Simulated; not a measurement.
# Second-order optical response of ZnS (Wurtzite-2H)

Aim: the second-order susceptibility of ZnS (Wurtzite-2H), which has no centre of inversion. The cell comes from an older database entry, whose edges can differ from later determinations, mostly by under a per cent.

Main program and level: unnamed code; DFT, PBE, plane-wave PAW, default files, scalar-relativistic, independent-particle optical response without local fields.

This is a report of a sequence of runs, with most program output left out.

The database entry behind the starting cell differs from later determinations by our own check (about 0.4 % short), so it need not match the best structure at ambient conditions.

### 1. The structure

The structure is hexagonal, space group P6_3mc (No. 186). The conventional cell has a = 3.811 Å, b = 3.811 Å, c = 6.234 Å, α = 90.00°, β = 90.00°, γ = 120.00°. Zn has 4 S at 2.31 to 2.40 Å nearest. S has 4 Zn at 2.31 to 2.40 Å nearest. Farther neighbours and most contacts between anions are not listed.

### 2. Ground state and bands

The self-consistent density comes first; it also tells whether there is a gap, which decides the occupations and the need for a Drude term.

This step: DFT, PBE, plane-wave PAW, default files, scalar-relativistic, ground state.

input.yaml reads:

```yaml
crystal:
  lattice:
    - [3.811, 0.0, 0.0]
    - [-1.9055, 3.3004228138, 0.0]
    - [0.0, 0.0, 6.234]
  atoms:
    - { symbol: Zn, position: [0.6666666667, 0.3333333333, 0.5] }
    - { symbol: Zn, position: [0.3333333333, 0.6666666667, 0.0] }
    - { symbol: S, position: [0.6666666667, 0.3333333333, 0.885] }
    - { symbol: S, position: [0.3333333333, 0.6666666667, 0.385] }
kpoints:
  mp_grid: { grid: [7, 7, 4] }
  band_path:
    path:
      - [[0.0, 0.0, 0.0], [0.5, 0.0, 0.0], [0.33333333, 0.33333333, 0.0], [0.0, 0.0, 0.0], [0.0, 0.0, 0.5], [0.5, 0.0, 0.5], [0.33333333, 0.33333333, 0.5], [0.0, 0.0, 0.5]]
      - [[0.5, 0.0, 0.5], [0.5, 0.0, 0.0]]
      - [[0.33333333, 0.33333333, 0.0], [0.33333333, 0.33333333, 0.5]]
    npoints: 6
scf:
  occupations: { method: fermi_dirac, width: 0.05 }
  n_extra_bands: 8
hamiltonian:
  xc: pbe
  pseudopotentials: { kind: paw }
output:
  forces: true
  stress: true
  populations: true
  write_bands: true
  write_density: true
  write_potential: true
  elf: true
  volumetric_format: npy
```

Command:

```sh
> dft run input.yaml --threads 4 --pin off --max-ram 8192MiB --backend cpu --events-out ev --progress --plain --runs-dir out
```

Run time: 3.7 s. Hardware: 4 threads of Arm Neoverse V1, shared host; peak memory 0.37 GiB; 12 s of CPU time.

This step gave:

| Item | Value |
| --- | --- |
| free energy | -8445.4197 eV |
| Fermi energy | 7.019 eV |
| gap by band count | 2.248 eV |
| electrons | 36 |
| symmetry operations | 12 |
| pressure | 2.334 GPa |
| gap on the k-mesh | 2.248 eV |
| volume | 78.41 Å³ |
| gap on the path | 2.248 eV |
| least direct gap on the path | 2.248 eV |

There is a gap, 2.25 eV on the path. The cell is left with a pressure of 2.3 GPa and forces up to 0.32 eV/Å, as it stands unrelaxed at this level.

### 3. Spectrum

With the density converged, the vertical transitions are summed over the zone.

This step: DFT, PBE, plane-wave PAW, default files, scalar-relativistic, independent-particle optical response without local fields.

input.yaml, the sections that differ from step 2:

```yaml
kpoints:
  mp_grid: { grid: [7, 7, 4] }
scf:
  occupations: { method: fixed }
output:
  optics:
    e_range: [0, 20]
    de: 0.05
    sigma: 0.1
    nscf_kmesh: { grid: [9, 9, 4] }
    bands: { spectra_wanted_up_to: 20 }
# crystal, hamiltonian: as in step 2
```

It took 79 s on 4 threads; peak memory 0.92 GiB; 5.2 min of CPU time.

This step gave:

- electronic dielectric constant ε∞, mean over x, y and z (by symmetry where fewer were run): 6.247
- absorption onset, first axis (α over 10⁴ cm⁻¹, or the direct gap if that lies higher): 2.294 eV
- main peak of Im epsilon, first axis: 6.95 eV
- photocurrent from vertical transitions in a film 500 nm thick on a perfect mirror (two passes), AM1.5G, no front reflection, all carriers collected: 8.875 mA/cm²
- least direct gap on the mesh: 2.247 eV
- bands summed: 58
- spectra valid up to: 30.74 eV
- program's estimate of the k-sum error in Im epsilon: 0.06 %
- electrons in the f-sum: 17.67

The Im ε has structure finer than the step of the table below, so its rows give means over 0.5 eV, whole bins alone (the curve runs from 0 to 20 eV). Peaks (eV: height): E ∥ x or y 5.40: 12.2, 5.85: 12.3, 6.95: 12.8; E ∥ z 5.20: 11.8, 6.70: 12.9.

The Im ε by photon energy; means over each step:

| photon energy (eV) | E ∥ x or y | E ∥ z |
| --- | --- | --- |
| 1.5 | 0 | 0 |
| 2.0 | 0.0134 | 0.0193 |
| 2.5 | 0.578 | 0.696 |
| 3.0 | 0.977 | 1.18 |
| 3.5 | 1.27 | 1.53 |
| 4.0 | 3.10 | 2.07 |
| 4.5 | 4.70 | 5.73 |
| 5.0 | 7.91 | 11.2 |
| 5.5 | 11.1 | 11.5 |
| 6.0 | 10.3 | 7.14 |
| 6.5 | 9.21 | 9.58 |
| 7.0 | 11.3 | 10.9 |
| 7.5 | 7.91 | 6.62 |
| 8.0 | 6.19 | 6.06 |
| 8.5 | 5.88 | 5.58 |
| 9.0 | 3.79 | 3.70 |
| 9.5 | 3.23 | 3.00 |
| 10.0 | 3.30 | 3.38 |
| 10.5 | 2.90 | 2.98 |
| 11.0 | 1.93 | 1.97 |
| 11.5 | 1.55 | 1.59 |
| 12.0 | 1.44 | 1.47 |
| 12.5 | 1.14 | 1.09 |
| 13.0 | 1.07 | 1.05 |
| 13.5 | 0.922 | 0.978 |
| 14.0 | 0.750 | 0.887 |
| 14.5 | 0.738 | 0.749 |
| 15.0 | 0.644 | 0.743 |
| 15.5 | 0.533 | 0.613 |
| 16.0 | 0.464 | 0.475 |
| 16.5 | 0.456 | 0.436 |
| 17.0 | 0.453 | 0.441 |
| 17.5 | 0.414 | 0.373 |
| 18.0 | 0.393 | 0.346 |
| 18.5 | 0.387 | 0.366 |
| 19.0 | 0.411 | 0.443 |
| 19.5 | 0.413 | 0.456 |

### 4. Second-order susceptibility

The static χ(2) follows from first-order wave functions by the 2n+1 theorem, local fields included.

This step: DFT, PBE, plane-wave PAW, default files, scalar-relativistic, static second-order response by perturbation theory.

input.yaml, as its differences from that of step 3:

```diff
@@ -17,8 +17,3 @@
   pseudopotentials: { kind: paw }
-output:
-  optics:
-    e_range: [0, 20]
-    de: 0.05
-    sigma: 0.1
-    nscf_kmesh: { grid: [9, 9, 4] }
-    bands: { spectra_wanted_up_to: 20 }
+dielectric:
+  raman: true
```

It took 5.6 min on 4 threads; peak memory 1.7 GiB.

Numbers from this step:

| Quantity | Value |
| --- | --- |
| largest chi(2) component at low energy | 31.23 pm/V |

Static second-order susceptibility; symmetry ties some of these components together. Chi2, by row:

| component | χ(2) (pm/V) | d (pm/V) |
| --- | --- | --- |
| xxz | -11.5 | -5.75 |
| yyz | -11.5 | -5.75 |
| zzz | 31.23 | 15.62 |

### 5. Outcome

* gap on the path: 2.25 eV
* least direct gap on the path: 2.25 eV
* electronic dielectric constant ε∞, mean over x, y and z (by symmetry where fewer were run) (independent particles): 6.25
* absorption onset, first axis (α over 10⁴ cm⁻¹, or the direct gap if that lies higher): 2.29 eV
* main peak of Im epsilon, first axis: 6.95 eV
* photocurrent from vertical transitions in a film 500 nm thick on a perfect mirror (two passes), AM1.5G, no front reflection, all carriers collected: 8.88 mA/cm²
* largest chi(2) component at low energy (second-order susceptibility): 31.2 pm/V

In words: The largest component at low energy is 31.2 pm/V. In the base spectrum excitons and phonon-assisted transitions are missing, and so are local fields; PBE gaps are as a rule too small, which pulls the onset down and ε∞ up. In the base run ε includes the program's bounded estimate of what the bands above those summed add.

[Logs are printed without paths, hosts, clocks, repeated set-up lines and the standing remarks that a program may print on its own settings, such as how far it seeks lower states.]

[Hosts, paths, dates, database ids (printed as entryN), source tags and the programs' standing remarks are cut or masked in the printed files.]
